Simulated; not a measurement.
**C on the P site (charge -1) in GaP: levels by LDA and G0W0**

Wanted: localised states, quasiparticle levels and excitons of C on the P site (charge -1) in GaP.

Calculated with an electronic-structure code; LDA, HSE06 and G0W0 in a supercell, plane waves, PAW.

### Step 1. The structure

The cell holds 32 atoms: 16 Ga, 1 C and 15 P. Cell: a = 9.441 Å, b = 9.441 Å, c = 9.441 Å, α = 109.5°, β = 109.5°, γ = 109.5°. It derives from GaP. Nearest the centre at fractional (0.000, 0.250, 0.000): C17 at 0.00 Å, Ga5 at 2.03 Å, Ga2 at 2.03 Å, Ga1 at 2.03 Å, Ga16 at 2.03 Å, P18 at 3.79 Å, P21 at 3.79 Å, P23 at 3.79 Å. The cell carries charge −1.

The structure was relaxed with LDA (ions only). The runs that relaxed it are not among those shown.

### Step 2. The perfect supercell: LDA

This step: DFT, LDA, plane waves, PAW; PAW set soft_1.

input.yaml reads:

```yaml
crystal:
  lattice:
    - [-5.4505, 5.4505, -5.4505]
    - [5.4505, 5.4505, 5.4505]
    - [5.4505, -5.4505, -5.4505]
  atoms:
    - { symbol: Ga, position: [0.0, 0.0, 0.0] }
    - { symbol: Ga, position: [0.25, 0.5, 0.25] }
    - { symbol: Ga, position: [0.5, 0.0, 0.5] }
    - { symbol: Ga, position: [0.75, 0.5, 0.75] }
    - { symbol: Ga, position: [0.75, 0.25, 0.0] }
    - { symbol: Ga, position: [0.0, 0.75, 0.25] }
    - { symbol: Ga, position: [0.25, 0.25, 0.5] }
    - { symbol: Ga, position: [0.5, 0.75, 0.75] }
    - { symbol: Ga, position: [0.5, 0.5, 0.0] }
    - { symbol: Ga, position: [0.75, 0.0, 0.25] }
    - { symbol: Ga, position: [0.0, 0.5, 0.5] }
    - { symbol: Ga, position: [0.25, 0.0, 0.75] }
    - { symbol: Ga, position: [0.25, 0.75, 0.0] }
    - { symbol: Ga, position: [0.5, 0.25, 0.25] }
    - { symbol: Ga, position: [0.75, 0.75, 0.5] }
    - { symbol: Ga, position: [0.0, 0.25, 0.75] }
    - { symbol: P, position: [0.0, 0.25, 0.0] }
    - { symbol: P, position: [0.25, 0.75, 0.25] }
    - { symbol: P, position: [0.5, 0.25, 0.5] }
    - { symbol: P, position: [0.75, 0.75, 0.75] }
    - { symbol: P, position: [0.75, 0.5, 0.0] }
    - { symbol: P, position: [0.0, 0.0, 0.25] }
    - { symbol: P, position: [0.25, 0.5, 0.5] }
    - { symbol: P, position: [0.5, 0.0, 0.75] }
    - { symbol: P, position: [0.5, 0.75, 0.0] }
    - { symbol: P, position: [0.75, 0.25, 0.25] }
    - { symbol: P, position: [0.0, 0.75, 0.5] }
    - { symbol: P, position: [0.25, 0.25, 0.75] }
    - { symbol: P, position: [0.25, 0.0, 0.0] }
    - { symbol: P, position: [0.5, 0.5, 0.25] }
    - { symbol: P, position: [0.75, 0.0, 0.5] }
    - { symbol: P, position: [0.0, 0.5, 0.75] }
kpoints:
  mp_grid: { grid: [2, 2, 2] }
hamiltonian:
  xc: lda
  pseudopotentials: { kind: paw, paw: { folder: soft_1 }, xc_functional: pbe }
scf:
  occupations: { method: fixed }
  n_extra_bands: 11
output:
  eigenvalues: true
```

Launch:

```bash
> dft run input.yaml --threads 4 --pin off --max-ram 17510MiB --backend cpu --events-out ev --progress --plain --runs-dir out
```

Numbers of over 12 decimals in the logs are rounded to 6 here.

The program printed:

```text
scf.n_extra_bands = 11 over 144 filled bands (N_el = 288.0): the run solves 155 bands
Engine: dft, aarch64-unknown-linux-gnu
Pseudopotentials: kind: paw
Pseudopotential: Ga, paw, valence charge 13, recommended cutoff 420 eV (normal), soft_1/Ga.paw
Pseudopotential: P, paw, valence charge 5, recommended cutoff 420 eV (normal), soft_1/P.paw
Functional definition: SPW92
  exchange = slater_x
  correlation = pw_c
[...]
E_core_change = 29.533327  (= ΣΔE_core)
  E_smearing   = -0.000000  (= −TS)
  E_closure    = 0.000000  (closes the sum)
  Σ components = -70940.104983   (vs F -70940.104983, Δ=0.00e0)
--- Band table (eV) ---
  k-point 0: bands = [... 140 lower, 5.6111, 6.8277, 6.8277, 6.8277, 8.3241, 8.3241, 8.3241, 8.4357, ... 7 higher]
  k-point 1: bands = [... 140 lower, 5.4516, 5.4516, 6.5546, 6.5546, 8.8683, 8.8683, 9.4188, 9.4188, ... 7 higher]
  k-point 2: bands = [... 140 lower, 5.6976, 5.6976, 5.6976, 5.6976, 8.3278, 8.3278, 8.3278, 8.3278, ... 7 higher]
[key lines of the parts left out:]
SCF converged after 9 iterations
Free energy (F): -70940.104983 eV
Fermi energy:    6.827731 eV
```

Wall time 5.6 s (4 threads of Arm Neoverse V1, shared host); peak memory 1.7 GiB; 22 s of CPU time.

This step gave:

| Property | Result |
| --- | --- |
| gap | 1.496 eV |
| valence top at | k = Γ |
| conduction bottom at | k = Γ |
| least direct gap | 1.496 eV |

In a supercell the zone is folded, so edges from different points of the primitive zone can meet at one k.

### Step 3. The perfect supercell: G0W0

G0W0 replaces the xc potential by the self-energy, built once from these orbitals. Only a window of levels is corrected, while the sums run over the empty bands that the input names. This step takes PAW set soft_1 files.

This step: G0W0 on LDA, plane waves, PAW; PAW set soft_1.

input.yaml, as its differences from that of step 2:

```diff
@@ -45,4 +45,6 @@
   occupations: { method: fixed }
-  n_extra_bands: 11
-output:
-  eigenvalues: true
+gw:
+  n_empty_bands: 770
+  ecut_chi: 90.0
+  qp_bands: [v5, c5]
+  screening: { model: contour_deformation }
```

The program printed:

```text
[...]
Crystal: 32 atoms, lattice volume = 647.693 Å³
Basis set: ecut = 420 eV, 12623 PW (Γ)
Bands: 176, of which v1, the nominal top of the filled ones, is band 144 counted from 1 (143 counted from 0)
Symmetry: 384 space group operations
[...]
k-points: 3 of 8
[...]
0   147      8.3241    -6.9468    -3.6687   -10.9981  0.7870     8.7089     8.7068  root
[...]
2   146      8.3278    -9.4661    -3.7242   -13.9190  0.7774     9.0650     9.0564  root
     2   147      8.3278    -9.4661    -3.7242   -13.9190  0.7774     9.0650     9.0564  root
     2   148      8.3278    -9.4661    -3.7242   -13.9190  0.7774     9.0650     9.0564  root
     2   149      8.8684    -7.6153    -3.7710   -11.9576  0.7800     9.4450     9.4397  root
[key lines of the parts left out:]
SCF converged after 9 iterations
Free energy (F): -70940.104983 eV
Fermi energy:    6.827730 eV
```

Run time: 12 min. Hardware: 4 threads; peak memory 8.2 GiB; 48 min of CPU time.

Numbers from this step:

```
bands summed                                 : 914
RPA ε∞ on this mesh (eigenvalues)            : 12.50, 12.50, 12.50
plane waves in the screening matrix          : 1253
G0W0 gap on the mesh                         : 1.991 eV
k of the valence top                         : 0, 0, 0
k of the conduction bottom                   : 0, 0, 0
starting gap on the mesh                     : 1.496 eV
least direct G0W0 gap on the computed points : 1.991 eV
```

The gap on the mesh goes from 1.50 eV to 1.99 eV, a correction of +0.49 eV. Between the two edge states, bare exchange in place of the xc potential would open the gap by 5.58 eV, and correlation takes back 5.08 eV.

### Step 4. The perfect supercell: HSE06

HSE06 mixes in a quarter of exact exchange at short range. Exchange couples all pairs of k points, which makes a full band path dear, so levels are read on the mesh and at chosen points.

This step: DFT, HSE06, plane waves, PAW; PAW set soft_1.

input.yaml, as its differences from that of step 3:

```diff
@@ -41,10 +41,8 @@
 hamiltonian:
-  xc: lda
-  pseudopotentials: { kind: paw, paw: { folder: soft_1 }, xc_functional: pbe }
+  xc: hse06
+  pseudopotentials: { kind: paw, paw: { folder: soft_1 } }
 scf:
   occupations: { method: fixed }
-gw:
-  n_empty_bands: 770
-  ecut_chi: 90.0
-  qp_bands: [v5, c5]
-  screening: { model: contour_deformation }
+  n_extra_bands: 7
+output:
+  eigenvalues: true
```

The program printed:

```text
[...]
davidson cushion auto → on  (no smearing: the cushion is to keep the highest requested band from converging to the state above it; pin scf.eigensolver.cushion to override)
Crystal: 32 atoms, lattice volume = 647.693 Å³
Basis set: ecut = 420 eV, 12623 PW (Γ)
Bands: 151, of which v1, the nominal top of the filled ones, is band 144 counted from 1 (143 counted from 0)
Symmetry: 384 space group operations
[...]
k-points: 3 of 8
[...]
Free energy (F): -72649.805275 eV
Frozen-core exchange: fock
[...]
Internal energy: -72649.805275 eV  (E = F + TS)
E sigma→0 (E₀):  -72649.805275 eV
Fermi energy:    6.633355 eV
[...]
--- Band table (eV) ---
  k-point 0: bands = [... 140 lower, 5.3359, 6.6334, 6.6334, 6.6334, 8.9228, 8.9228, 8.9228, 9.1981, ... 3 higher]
  k-point 1: bands = [... 140 lower, 5.2110, 5.2110, 6.3447, 6.3447, 9.5480, 9.5480, 10.2052, 10.2052, ... 3 higher]
  k-point 2: bands = [... 140 lower, 5.4221, 5.4221, 5.4221, 5.4221, 9.1409, 9.1409, 9.1409, 9.1409, ... 3 higher]
```

Elapsed: 2.8 min, on 4 threads; peak memory 6.2 GiB; 11 min of CPU time.

This step gave:

```
gap                  : 2.289 eV
valence top at       : k = Γ
conduction bottom at : k = Γ
least direct gap     : 2.289 eV
```

The gap stands +0.79 eV against LDA.

### Step 5. Is the closed shell lowest? The triplet at this geometry

This step: DFT, LDA, plane waves, PAW; PAW set soft_1.

input.yaml reads:

```yaml
crystal:
  lattice:
    - [-5.4505, 5.4505, -5.4505]
    - [5.4505, 5.4505, 5.4505]
    - [5.4505, -5.4505, -5.4505]
  atoms:
    - { symbol: Ga, position: [0.0, 0.0344801406, 0.0] }
    - { symbol: Ga, position: [0.2155198594, 0.4655198594, 0.2155198594] }
    - { symbol: Ga, position: [0.4984339876, -0.004512702, 0.4984339876] }
    - { symbol: Ga, position: [0.7529466896, 0.504512702, 0.7529466896] }
    - { symbol: Ga, position: [0.7844801406, 0.25, 0.0] }
    - { symbol: Ga, position: [0.0, 0.7515660124, 0.2470533104] }
    - { symbol: Ga, position: [0.2470533104, 0.25, 0.5015660124] }
    - { symbol: Ga, position: [0.4984339876, 0.7484339876, 0.745487298] }
    - { symbol: Ga, position: [0.5015660124, 0.4970533104, 0.0] }
    - { symbol: Ga, position: [0.7529466896, 0.0029466896, 0.254512702] }
    - { symbol: Ga, position: [0.0, 0.4970533104, 0.5015660124] }
    - { symbol: Ga, position: [0.254512702, 0.0029466896, 0.7529466896] }
    - { symbol: Ga, position: [0.2470533104, 0.7515660124, 0.0] }
    - { symbol: Ga, position: [0.5015660124, 0.25, 0.2470533104] }
    - { symbol: Ga, position: [0.745487298, 0.7484339876, 0.4984339876] }
    - { symbol: Ga, position: [0.0, 0.25, 0.7844801406] }
    - { symbol: C, position: [0.0, 0.25, 0.0] }
    - { symbol: P, position: [0.2464903815, 0.7417395431, 0.2464903815] }
    - { symbol: P, position: [0.5, 0.25, 0.5] }
    - { symbol: P, position: [0.7547508384, 0.7582604569, 0.7547508384] }
    - { symbol: P, position: [0.7535096185, 0.4952491616, 0.0] }
    - { symbol: P, position: [0.0, 0.0035096185, 0.2452491616] }
    - { symbol: P, position: [0.2464903815, 0.4964903815, 0.4917395431] }
    - { symbol: P, position: [0.5082604569, 0.0047508384, 0.7547508384] }
    - { symbol: P, position: [0.5, 0.75, 0.0] }
    - { symbol: P, position: [0.7535096185, 0.25, 0.2452491616] }
    - { symbol: P, position: [0.0, 0.75, 0.5] }
    - { symbol: P, position: [0.2452491616, 0.25, 0.7535096185] }
    - { symbol: P, position: [0.2452491616, 0.0035096185, 0.0] }
    - { symbol: P, position: [0.4917395431, 0.4964903815, 0.2464903815] }
    - { symbol: P, position: [0.7547508384, 0.0047508384, 0.5082604569] }
    - { symbol: P, position: [0.0, 0.4952491616, 0.7535096185] }
total_charge: -1
kpoints:
  mp_grid: { grid: [2, 2, 2] }
hamiltonian:
  xc: lda
  pseudopotentials: { kind: paw, paw: { folder: soft_1 }, xc_functional: pbe }
scf:
  occupations: { method: fermi_dirac, width: 0.01 }
  n_extra_bands: 14
output:
  eigenvalues: true
magnetization:
  spin_polarized: true
  initial_magnetization: 2.0
  spin_locking: { lock_magnetization: hard }
```

The program printed:

```text
Warning: the band count 159 (scf.n_extra_bands) hosts the net moment |M| = 2.0000 μB (N_el = 288) but caps the reachable moment at 2·n_bands − N_el = 30.0000 μB, below the 177 bands that the automatic rule leaves for it — a moment growing past the seed, or the majority channel's smearing tail, pins there with fewer empty majority states than that count leaves; raise or omit scf.n_extra_bands unless the cap is intended
[...]
k-point 0 ↑: bands = [... 140 lower, 5.5729, 6.6256, 6.6256, 6.6256, 7.9596, 8.0471, 8.0471, 8.3342, ... 11 higher]
  k-point 1 ↑: bands = [... 140 lower, 5.3227, 5.3288, 6.3519, 6.3839, 8.5980, 8.7373, 9.0632, 9.0816, ... 11 higher]
  k-point 2 ↑: bands = [... 140 lower, 5.5381, 5.5381, 5.6418, 5.6418, 7.9222, 8.1543, 8.1543, 8.1543, ... 11 higher]
  k-point 2 ↓: bands = [... 140 lower, 5.6005, 5.6005, 5.7057, 5.7057, 7.9768, 8.2077, 8.2077, 8.2077, ... 11 higher]
[key lines of the parts left out:]
SCF converged after 11 iterations
Magnetization: 2.0000 μB (145.0000 up, 143.0000 down)
Free energy (F): -70445.896967 eV
Fermi energy:    7.383131 (↑ 8.325457, ↓ 6.440805) eV
```

Elapsed: 17 s, on 4 threads; peak memory 2.1 GiB.

### Step 6. The defect cell: LDA

input.yaml, as its differences from that of step 5:

```diff
@@ -45,9 +45,17 @@
 scf:
-  occupations: { method: fermi_dirac, width: 0.01 }
-  n_extra_bands: 14
+  occupations: { method: fixed }
+  n_extra_bands: 11
 output:
   eigenvalues: true
-magnetization:
-  spin_polarized: true
-  initial_magnetization: 2.0
-  spin_locking: { lock_magnetization: hard }
+  band_densities:
+    - { bands: [v5, v5] }
+    - { bands: [v4, v4] }
+    - { bands: [v3, v3] }
+    - { bands: [v2, v2] }
+    - { bands: [v1, v1] }
+    - { bands: [c1, c1] }
+    - { bands: [c2, c2] }
+    - { bands: [c3, c3] }
+    - { bands: [c4, c4] }
+    - { bands: [c5, c5] }
+  volumetric_format: npy
```

The program printed:

```text
[...]
Crystal: 32 atoms, lattice volume = 647.693 Å³
Basis set: ecut = 420 eV, 12623 PW (Γ)
Bands: 155, of which v1, the nominal top of the filled ones, is band 144 counted from 1 (143 counted from 0)
Symmetry: 24 space group operations
[...]
k-points: 3 of 8
[...]
SCF iter   1: F=—  HF=-70450.945309 eV  |F-HF|=—  |Δ(HF+E_count)|=         —  Δρ=4.27e-2  dr2=1.35e1  ethr=3.10e-3  ⟨swp⟩=6.0  Hψ=1581  notcnv=0  defer=18
[...]
SCF iter  10: F=-70447.461552 eV  HF=-70447.461552 eV  |F-HF|=1.16e-7  |Δ(HF+E_count)|=   4.02e-7  Δρ=3.20e-6  dr2=9.33e-8  ethr=3.47e-11  ⟨swp⟩=12.3  Hψ=2515  notcnv=0
SCF 1 converged in 10 iterations: F = -70447.461552 eV  dr2 = 9.33e-8
[...]
SCF converged after 10 iterations
Free energy (F): -70447.461552 eV
[...]
Internal energy: -70447.461552 eV  (E = F + TS)
E sigma→0 (E₀):  -70447.461552 eV
Fermi energy:    6.694240 eV
[...]
--- Band table (eV) ---
  k-point 0: bands = [... 140 lower, 5.6392, 6.6942, 6.6942, 6.6942, 8.0019, 8.0762, 8.0762, 8.3728, ... 7 higher]
  k-point 1: bands = [... 140 lower, 5.3767, 5.3842, 6.4099, 6.4582, 8.6292, 8.7776, 9.1046, 9.1208, ... 7 higher]
  k-point 2: bands = [... 140 lower, 5.5988, 5.5988, 5.7098, 5.7098, 7.9621, 8.1954, 8.1954, 8.1954, ... 7 higher]
--- Band densities, each state counted as filled ---
  window                                       electrons  max residual (eV)  cut levels
  bands: [v5, v5]                               2.000000             1.0e-5           2
  bands: [v4, v4]                               2.000000             9.4e-6           2
  bands: [v3, v3]                               2.000000             1.5e-5           2
  bands: [v2, v2]                               2.000000             1.5e-5           2
  bands: [v1, v1]                               2.000000             1.5e-5           2
  bands: [c1, c1]                               2.000000             1.1e-6           0
  bands: [c2, c2]                               2.000000             1.2e-6           2
  bands: [c3, c3]                               2.000000             1.2e-6           2
  bands: [c4, c4]                               2.000000             1.2e-6           2
  bands: [c5, c5]                               2.000000             1.1e-6           2
```

It took 31 s on 4 threads; peak memory 2.1 GiB; 2 min of CPU time.

This step gave:

- highest filled to lowest empty level: 1.268 eV
- highest filled level at: k = Γ
- lowest empty level at: k = (-0.500, -0.500, -0.500)
- least direct gap: 1.308 eV

Levels on the run's own zero; densities are means over the k mesh. Frontier bands, by row:

```tsv
band	lowest (eV)	highest (eV)	share of its density within 3 A of the centre	share of the cell's volume	participation ratio
v5	5.364	5.639	0.1098	0.1746	0.3922
v4	5.377	5.639	0.1925	0.1746	0.4483
v3	5.384	6.694	0.1617	0.1746	0.4437
v2	5.71	6.694	0.2023	0.1746	0.2988
v1	5.71	6.694	0.0697	0.1746	0.3569
c1	7.962	8.629	0.2611	0.1746	0.6689
c2	8.076	8.778	0.1084	0.1746	0.816
c3	8.076	9.105	0.2283	0.1746	0.5554
c4	8.195	9.121	0.2465	0.1746	0.5003
c5	8.373	9.166	0.1252	0.1746	0.5682
```

Band density in the ac plane at fractional y = 0.250, through the centre, with atoms of Ga and C and P within 0.45 Å of it.

Ten steps, logarithmic in the rise over the least value, from '0' (-0.02 × 1e-2 Å⁻³) to '9' (2.18 × 1e-2 Å⁻³), each cell a mean:
```
11111112222211122335852211
12233334454322234555543221
13455556776433344555543222
04567778987532334444322332
86688879987422223332223456
75789957986321111111234557
25799978865321221111235553
24789998764323332211235553
14578888754344443321234542
13456776654455554321234432
12344455444555554321223321
12222487124442554321122221
12233575234544554321233321
12345554445554444333455432
12345544334443444455777642
12333332233332456677898742
11222211223422457788998642
11111111234578668886787531
11122211245577468997887531
11222211245532468999986431
11222211244432457899876431
11222211234332345777765421
11111111222222234455553321
11111111111111111225870111
```
Columns run along a (9.4 Å), rows up along c (9.4 Å). Atoms in or near the plane, at fractional coordinates: Ga at (0.78, 0.00), Ga at (0.25, 0.50), Ga at (0.50, 0.25), Ga at (0.00, 0.78), C at (0.00, 0.00), P at (0.50, 0.50), P at (0.75, 0.25), P at (0.25, 0.75).

Band density in the ac plane at fractional y = 0.250, through the centre, with atoms of Ga and C and P within 0.45 Å of it.

Ten steps, logarithmic in the rise over the least value, from '0' (0.00 × 1e-2 Å⁻³) to '9' (2.26 × 1e-2 Å⁻³), each cell a mean:
```
97521111111101244546867789
87544444443201345555666678
77666666665312355566543467
66678888876312345554311466
86789988886312333332103567
85799957875211222211124668
45789878864111211000235654
45788888752123210001245654
45567777532455410001345555
33455664335676411112344544
22234455357886234322234433
00134587467873665321222211
01345575566637875311111100
02345454443268864212344321
12344332210467653235666531
01232100002455433567887641
01221100002444335788888641
01221000013568657886688641
01110000013467557887898641
01110011124444457899997631
13320112234543346789987541
56532122233432245678776654
88641111122210234565566777
98620000001000234446976789
```
Columns run along a (9.4 Å), rows up along c (9.4 Å). Atoms in or near the plane, at fractional coordinates: Ga at (0.78, 0.00), Ga at (0.25, 0.50), Ga at (0.50, 0.25), Ga at (0.00, 0.78), C at (0.00, 0.00), P at (0.50, 0.50), P at (0.75, 0.25), P at (0.25, 0.75).

The triplet lies +1.56 eV from this closed shell.

(Part 1 of 2 ends here.)

[Paths, hosts, dates, memory and timing lines, banners, echoed tables and standing remarks are left out of the program output.]

[Logs are printed without paths, hosts, clocks, repeated set-up lines and the standing remarks that a program may print on its own settings, such as how far it seeks lower states.]

[Runs of the session that timed out or met a known fault of the program may be left out.]

[Cells called generated may have been cut or substituted from an entry of the Crystallography Open Database or the Materials Project.]

[Hosts, paths, dates, database ids (printed as entryN), source tags and the programs' standing remarks are cut or masked in the printed files.]
